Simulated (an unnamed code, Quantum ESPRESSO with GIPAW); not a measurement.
# Shieldings and field gradients in LiTaO3

The task is to compute the NMR parameters of LiTaO3 site by site.

Calculated with Quantum ESPRESSO with GIPAW 8.0dev (patched build); DFT, PBEsol, plane-wave PAW (pslibrary 1.0.0 recipes), scalar-relativistic, GIPAW; a patched development version of the program.

## (1) The structure

The structure is tetragonal, space group P4/mbm (No. 127). Conventional cell: a = 5.445 Å, b = 5.445 Å, c = 3.943 Å, α = 90.00°, β = 90.00°, γ = 90.00°. Nearest to Ta lie 6 O at 1.97 to 1.99 Å. O has 2 Ta at 1.99 Å and 2 Li at 2.44 Å nearest. O has 2 Ta at 1.97 Å nearest. Nearest to Li lie 4 O at 2.44 Å. Farther neighbours and most contacts between anions are not listed.

The cell is a computed entry of the Materials Project; it need not be the form that is stable at ambient conditions.

This structure had its atoms relaxed beforehand (DFT, PBEsol, plane-wave PAW (pslibrary 1.0.0 recipes), Quantum ESPRESSO with GIPAW), starting from the database entry, since shieldings follow bond lengths closely.

## (2) The SCF step

First the ground state. The response equations take the occupied wavefunctions as exact, so conv_thr is set much tighter than for an energy. No empty states are asked for: the response is solved without them. The mesh has a spacing of 0.24 Å⁻¹ at most. The PAW files were made with ld1.x from the pslibrary 1.0.0 recipes, with GIPAW reconstruction switched on.

scf.in

```
&control
  calculation = 'scf'
  prefix = 'x'
  outdir = './tmp/'
  pseudo_dir = './'
/
&system
  ibrav = 0
  nat = 10
  ntyp = 3
  ecutwfc = 55
  ecutrho = 330
  nbnd = 34
/
&electrons
  conv_thr = 1.0d-10
  mixing_beta = 0.7
  electron_maxstep = 100
/
ATOMIC_SPECIES
  Ta 180.948 Ta.pbesol-spn-kjpaw_psl.1.0.0-gipaw.UPF
  O 15.999 O.pbesol-n-kjpaw_psl.1.0.0-gipaw.UPF
  Li 6.940 Li.pbesol-sl-kjpaw_psl.1.0.0-gipaw.UPF
CELL_PARAMETERS angstrom
  5.44450700 0.00000000 0.00000000
  0.00000000 5.44450700 0.00000000
  0.00000000 0.00000000 3.94262300
ATOMIC_POSITIONS crystal
  Ta 0.50000000 0.50000000 -0.00000000
  Ta 0.00000000 0.00000000 -0.00000000
  O 0.31295566 0.81295566 -0.00000000
  O 0.81295566 0.68704434 0.00000000
  O 0.50000000 0.50000000 0.50000000
  O 0.18704434 0.31295566 -0.00000000
  O 0.68704434 0.18704434 0.00000000
  O 0.00000000 0.00000000 0.50000000
  Li 0.00000000 0.50000000 0.50000000
  Li 0.50000000 0.00000000 0.50000000
K_POINTS automatic
  5 5 7 1 1 1
```

On the command line:

```bash
$ mpirun -np 4 pw.x -nk 4 -in scf.in > scf.out
```

The program printed:

```text
using ibrav=0 with symmetry is DISCOURAGED, use correct ibrav instead

     bravais-lattice index     =            0
     lattice parameter (alat)  =      10.2886  a.u.
     unit-cell volume          =     788.6766 (a.u.)^3
     number of atoms/cell      =           10
     number of atomic types    =            3
     number of electrons       =        68.00
     number of Kohn-Sham states=           34
     kinetic-energy cutoff     =      55.0000  Ry
     charge density cutoff     =     330.0000  Ry
     scf convergence threshold =      1.0E-10
     mixing beta               =       0.7000
     number of iterations used =            8  plain     mixing
     Exchange-correlation= SLA-PW-PSX-PSC
                           (   1   4  10   8   0   0   0)
[...]
Ta               13.00   180.94800     Ta( 1.00)
     O                 6.00    15.99900     O ( 1.00)
     Li                3.00     6.94000     Li( 1.00)

     16 Sym. Ops., with inversion, found ( 8 have fractional translation)
[...]
number of k points=    24
[...]
Dense  grid:    79875 G-vectors     FFT dimensions: (  60,  60,  45)

     Smooth grid:    43455 G-vectors     FFT dimensions: (  50,  50,  36)

     Check: negative core charge=   -0.000002

     Initial potential from superposition of free atoms

     starting charge      67.9888, renormalised to      68.0000
     Starting wfcs are   54 randomized atomic wfcs

     Self-consistent Calculation

     iteration #  1     ecut=    55.00 Ry     beta= 0.70
     Davidson diagonalization with overlap
     ethr =  1.00E-02,  avg # of iterations =  1.0

     total energy              =   -1711.71557653 Ry
     estimated scf accuracy    <       3.30108041 Ry

     iteration #  2     ecut=    55.00 Ry     beta= 0.70
     Davidson diagonalization with overlap
     ethr =  4.85E-03,  avg # of iterations =  8.1

     total energy              =   -1713.06479198 Ry
     estimated scf accuracy    <       4.47258484 Ry

     iteration #  3     ecut=    55.00 Ry     beta= 0.70
     Davidson diagonalization with overlap
     ethr =  4.85E-03,  avg # of iterations =  2.0

     total energy              =   -1712.64348762 Ry
     estimated scf accuracy    <       1.17976184 Ry

[...]
c_bands:  1 eigenvalues not converged
[...]
total energy              =   -1713.67725065 Ry
[...]
iteration # 46     ecut=    55.00 Ry     beta= 0.70
     Davidson diagonalization with overlap
     ethr =  6.86E-13,  avg # of iterations =  7.3

     total energy              =   -1713.67725065 Ry
     estimated scf accuracy    <          1.2E-10 Ry

     iteration # 47     ecut=    55.00 Ry     beta= 0.70
     Davidson diagonalization with overlap
     ethr =  1.70E-13,  avg # of iterations =  5.7

     End of self-consistent calculation
     [one-electron energies left out]

!    total energy              =   -1713.67725065 Ry
     total all-electron energy =    -63332.282478 Ry
     estimated scf accuracy    <          4.9E-11 Ry

     The total energy is the sum of the following terms:
     one-electron contribution =    -176.26559961 Ry
     hartree contribution      =     120.18660746 Ry
     xc contribution           =    -132.08563405 Ry
     ewald contribution        =    -309.03036479 Ry
     one-center paw contrib.   =   -1216.48225966 Ry

     convergence has been achieved in  47 iterations
[...]
JOB DONE.
```

Run time: 3.3 min. Hardware: 4 MPI ranks of Arm Neoverse V1, shared host; peak memory 0.75 GiB; 13 min of CPU time.

It converged in 47 cycles to an estimated accuracy of 5e-11 Ry, on 24 irreducible k-points.

## (3) Magnetic response

A uniform field breaks periodicity, so gipaw.x applies it as a wave of small q and takes the limit. It solves for the first-order states, builds the induced current and gets the field at each nucleus by Biot–Savart; the PAW spheres add what the smooth waves miss near the nuclei. pawproj makes the reconstruction use the PAW data sets' own projectors.

nmr.in

```
&inputgipaw
  job = 'nmr'
  prefix = 'x'
  tmp_dir = './tmp/'
  restart_mode = 'from_scratch'
  verbosity = 'low'
  q_gipaw = 0.01
  spline_ps = .true.
  conv_threshold = 1.0d-11
  use_nmr_macroscopic_shape = .false.
  pawproj(1) = .true.
  pawproj(2) = .true.
  pawproj(3) = .true.
/
```

On the command line:

```bash
$ mpirun -np 4 gipaw.x -in nmr.in > nmr.out
```

The program printed:

```text
[banner, memory and clock lines left out]
[a note of our patched build left out]

     Parallelizing q-star over 1 images

     IMPORTANT: XC functional enforced from input :
     Exchange-correlation= PBESOL
                           (   1   4  10   8   0   0   0)
     Any further DFT definition will be discarded
     Please, verify this is what you really want

     Check: negative core charge=   -0.000002
[...]
alpha_pv=    134.8798 eV

     spline_ps is .false., expect some extrapolation errors

     q-space interpolation up to    66.00 Rydberg

     GIPAW job: nmr
     NMR macroscopic correction: no
[...]
Computing the magnetic susceptibility     isolve=0    ethr=  0.1000E-10
     Starting from scratch
     k-point #    1 of    24      pool #  1    cpu time:       1.4
[...]
End of magnetic susceptibility calculation

     f-sum rule (1st term):
           -68.2494          0.0000          0.0000
             0.0000        -68.2494          0.0000
             0.0000          0.0000        -68.2549

     f-sum rule (2nd term):
            -1.6985          0.0000          0.0000
             0.0000         -1.6985          0.0000
             0.0000          0.0000         -1.6867

     f-sum rule (should be   -69.9551):
           -69.9479          0.0000          0.0000
             0.0000        -69.9479          0.0000
             0.0000          0.0000        -69.9416

[... susceptibilities left out ...]
     Contributions to the NMR chemical shifts: -------------------------------

     Macroscopic shape contribution in ppm:                    0.00
             0.0000          0.0000          0.0000
             0.0000          0.0000          0.0000
             0.0000          0.0000          0.0000

     Core contribution in ppm:

     Atom  1  Ta  pos: (  0.500000  0.500000  0.000000)  core sigma:        9173.71
     Atom  2  Ta  pos: (  0.000000  0.000000  0.000000)  core sigma:        9173.71
     Atom  3  O   pos: (  0.312956  0.812956  0.000000)  core sigma:         270.50
     Atom  4  O   pos: (  0.812956  0.687044  0.000000)  core sigma:         270.50
     Atom  5  O   pos: (  0.500000  0.500000  0.362073)  core sigma:         270.50
     Atom  6  O   pos: (  0.187044  0.312956  0.000000)  core sigma:         270.50
     Atom  7  O   pos: (  0.687044  0.187044  0.000000)  core sigma:         270.50
     Atom  8  O   pos: (  0.000000  0.000000  0.362073)  core sigma:         270.50
     Atom  9  Li  pos: (  0.000000  0.500000  0.362073)  core sigma:           0.00
     Atom 10  Li  pos: (  0.500000  0.000000  0.362073)  core sigma:           0.00

     Bare contribution in ppm:

     Atom  1  Ta  pos: (  0.500000  0.500000  0.000000)  bare sigma:         -14.11
[...]
Atom  2  Ta  pos: (  0.000000  0.000000  0.000000)  bare sigma:         -14.11
[...]
Atom  3  O   pos: (  0.312956  0.812956  0.000000)  bare sigma:         -43.64
[...]
Atom  4  O   pos: (  0.812956  0.687044  0.000000)  bare sigma:         -43.64
[...]
Atom  5  O   pos: (  0.500000  0.500000  0.362073)  bare sigma:         -42.64
[...]
Atom  6  O   pos: (  0.187044  0.312956  0.000000)  bare sigma:         -43.64
[...]
Atom  7  O   pos: (  0.687044  0.187044  0.000000)  bare sigma:         -43.64
[...]
Atom  8  O   pos: (  0.000000  0.000000  0.362073)  bare sigma:         -42.64
[...]
Atom  9  Li  pos: (  0.000000  0.500000  0.362073)  bare sigma:          16.18
[...]
Atom 10  Li  pos: (  0.500000  0.000000  0.362073)  bare sigma:          16.18
[...]
Diamagnetic contribution in ppm:

     Atom  1  Ta  pos: (  0.500000  0.500000  0.000000)  dia sigma:         -73.70
[...]
Atom  2  Ta  pos: (  0.000000  0.000000  0.000000)  dia sigma:         -73.70
[...]
Atom  3  O   pos: (  0.312956  0.812956  0.000000)  dia sigma:          17.57
[...]
Atom  4  O   pos: (  0.812956  0.687044  0.000000)  dia sigma:          17.57
[...]
Atom  5  O   pos: (  0.500000  0.500000  0.362073)  dia sigma:          17.61
[...]
Atom  6  O   pos: (  0.187044  0.312956  0.000000)  dia sigma:          17.57
[...]
Atom  7  O   pos: (  0.687044  0.187044  0.000000)  dia sigma:          17.57
[...]
Atom  8  O   pos: (  0.000000  0.000000  0.362073)  dia sigma:          17.61
[...]
Atom  9  Li  pos: (  0.000000  0.500000  0.362073)  dia sigma:          71.59
[...]
Atom 10  Li  pos: (  0.500000  0.000000  0.362073)  dia sigma:          71.59
[...]
Paramagnetic contribution in ppm:

     Atom  1  Ta  pos: (  0.500000  0.500000  0.000000)  para sigma:       -8085.85
[...]
Atom  2  Ta  pos: (  0.000000  0.000000  0.000000)  para sigma:       -8085.85
[...]
Atom  3  O   pos: (  0.312956  0.812956  0.000000)  para sigma:        -170.78
[...]
Atom  4  O   pos: (  0.812956  0.687044  0.000000)  para sigma:        -170.78
[...]
Atom  5  O   pos: (  0.500000  0.500000  0.362073)  para sigma:        -168.64
[...]
Atom  6  O   pos: (  0.187044  0.312956  0.000000)  para sigma:        -170.78
[...]
Atom  7  O   pos: (  0.687044  0.187044  0.000000)  para sigma:        -170.78
[...]
Atom  8  O   pos: (  0.000000  0.000000  0.362073)  para sigma:        -168.64
[...]
Atom  9  Li  pos: (  0.000000  0.500000  0.362073)  para sigma:          -0.79
[...]
Atom 10  Li  pos: (  0.500000  0.000000  0.362073)  para sigma:          -0.79
[...]
Paramagnetic US occ-occ contribution in ppm:

     Atom  1  Ta  pos: (  0.500000  0.500000  0.000000)  para_oo sigma:         -43.00
[...]
Atom  2  Ta  pos: (  0.000000  0.000000  0.000000)  para_oo sigma:         -43.00
[...]
Atom  3  O   pos: (  0.312956  0.812956  0.000000)  para_oo sigma:           0.89
[...]
Atom  4  O   pos: (  0.812956  0.687044  0.000000)  para_oo sigma:           0.89
[...]
Atom  5  O   pos: (  0.500000  0.500000  0.362073)  para_oo sigma:           0.93
[...]
Atom  6  O   pos: (  0.187044  0.312956  0.000000)  para_oo sigma:           0.89
[...]
Atom  7  O   pos: (  0.687044  0.187044  0.000000)  para_oo sigma:           0.89
[...]
Atom  8  O   pos: (  0.000000  0.000000  0.362073)  para_oo sigma:           0.93
[...]
Atom  9  Li  pos: (  0.000000  0.500000  0.362073)  para_oo sigma:          -0.00
[...]
Atom 10  Li  pos: (  0.500000  0.000000  0.362073)  para_oo sigma:          -0.00
[...]
Paramagnetic US L_R Q_R contribution in ppm:

     Atom  1  Ta  pos: (  0.500000  0.500000  0.000000)  para_lq sigma:        2149.69
[...]
Atom  2  Ta  pos: (  0.000000  0.000000  0.000000)  para_lq sigma:        2149.69
[...]
Atom  3  O   pos: (  0.312956  0.812956  0.000000)  para_lq sigma:        -210.52
[...]
Atom  4  O   pos: (  0.812956  0.687044  0.000000)  para_lq sigma:        -210.52
[...]
Atom  5  O   pos: (  0.500000  0.500000  0.362073)  para_lq sigma:        -210.34
[...]
Atom  6  O   pos: (  0.187044  0.312956  0.000000)  para_lq sigma:        -210.52
[...]
Atom  7  O   pos: (  0.687044  0.187044  0.000000)  para_lq sigma:        -210.52
[...]
Atom  8  O   pos: (  0.000000  0.000000  0.362073)  para_lq sigma:        -210.34
[...]
Atom  9  Li  pos: (  0.000000  0.500000  0.362073)  para_lq sigma:          -0.07
[...]
Atom 10  Li  pos: (  0.500000  0.000000  0.362073)  para_lq sigma:          -0.07
[...]
Total NMR chemical shifts in ppm: ---------------------------------------
     (adopting the Simpson convention for anisotropy and asymmetry)-----------

     Atom  1  Ta  pos: (  0.500000  0.500000  0.000000)  Total sigma:        3106.74
          3104.2774        -15.7578         -0.0000
            15.7578       3104.2774          0.0000
            -0.0000         -0.0000       3111.6655

     Ta      1    anisotropy:      7.39    eta:    0.0000
[...]
Atom  2  Ta  pos: (  0.000000  0.000000  0.000000)  Total sigma:        3106.74
[... its tensor is left out ...]
     Atom  3  O   pos: (  0.312956  0.812956  0.000000)  Total sigma:        -135.97
           -84.8379       -141.7063          0.0000
          -141.7063        -84.8379         -0.0000
            -0.0000         -0.0000       -238.2473

     O       3    anisotropy:    289.26    eta:    0.0607
[...]
Atom  4  O   pos: (  0.812956  0.687044  0.000000)  Total sigma:        -135.97
[... its tensor is left out ...]
     Atom  5  O   pos: (  0.500000  0.500000  0.362073)  Total sigma:        -132.58
          -248.0210         12.4530          0.0000
           -12.4530       -248.0210          0.0000
             0.0000          0.0000         98.2959

     O       5    anisotropy:    346.32    eta:    0.0000
[...]
Atom  6  O   pos: (  0.187044  0.312956  0.000000)  Total sigma:        -135.97
[... its tensor is left out ...]
     Atom  7  O   pos: (  0.687044  0.187044  0.000000)  Total sigma:        -135.97
[... its tensor is left out ...]
     Atom  8  O   pos: (  0.000000  0.000000  0.362073)  Total sigma:        -132.58
[... its tensor is left out ...]
     Atom  9  Li  pos: (  0.000000  0.500000  0.362073)  Total sigma:          86.91
            86.3068         -1.5781          0.0000
            -1.5781         86.3068         -0.0000
             0.0000         -0.0000         88.1059

     Li      9    anisotropy:     -3.27    eta:    0.1015
[...]
Atom 10  Li  pos: (  0.500000  0.000000  0.362073)  Total sigma:          86.91
[... its tensor is left out ...]
```

The job ended after 21 min (4 MPI ranks; peak memory 0.45 GiB).

The f-sum rule is met to 0.014 of 70.0 (0.02 %). Converged shieldings require that this miss be small, but a small miss does not prove them.

From the symmetric part of each tensor, with principal values σ11 ≤ σ22 ≤ σ33: σ_iso is their mean, the span is σ33 − σ11 and the skew 3(σ_iso − σ22)/span. (gipaw.x prints an anisotropy in another convention.)

| site | atom no. | atoms in cell | σ_iso (ppm) | span (ppm) | skew |
| --- | --- | --- | --- | --- | --- |
| Ta | 1 | 2 | 3107 | 7 | 1.00 |
| O(1) | 3 | 4 | -136.0 | 295.1 | 0.92 |
| O(2) | 5 | 2 | -132.6 | 346.3 | 1.00 |
| Li | 9 | 2 | 86.91 | 3.38 | -0.87 |

The macroscopic shape term is switched off. For a spherical sample the valence susceptibility of this run would add about 3 ppm to every site, a rough estimate, since the susceptibility converges slowly and lacks part of the PAW terms. Differences within the crystal don't depend on it, but shieldings of different compounds can't be compared to better than a few ppm without it.

An axis of order three or more runs through Ta and O(2), so two principal values coincide and the skew is ±1. In this run the largest span is that of O(2) (site symmetry 4/m), with principal values -248.0, -248.0 and 98.3 ppm.

How the isotropic values are made up (ppm). The core part is that of the free atom's core; bare is the current of the smooth valence states; the last two are what the PAW spheres add to the diamagnetic and the paramagnetic current:

| site | core | bare | reconstruction, dia | reconstruction, para |
| --- | --- | --- | --- | --- |
| Ta | 9173.7 | -14.1 | -73.7 | -5979.2 |
| O(1) | 270.5 | -43.6 | 17.6 | -380.4 |
| O(2) | 270.5 | -42.6 | 17.6 | -378.1 |
| Li | 0.0 | 16.2 | 71.6 | -0.9 |

[end of part 1 of 2]

[Banner, clock, file and message-heading lines were taken out of the pw.x and gipaw.x logs.]

[Logs are printed without paths, hosts, clocks, repeated set-up lines and the standing remarks that a program may print on its own settings, such as how far it seeks lower states.]

[Hosts, paths, dates, database ids (printed as entryN), source tags and the programs' standing remarks are cut or masked in the printed files.]

[Where no reference line passes its bar on scatter, no shift is given, so a measured shift of this compound may stand uncompared.]
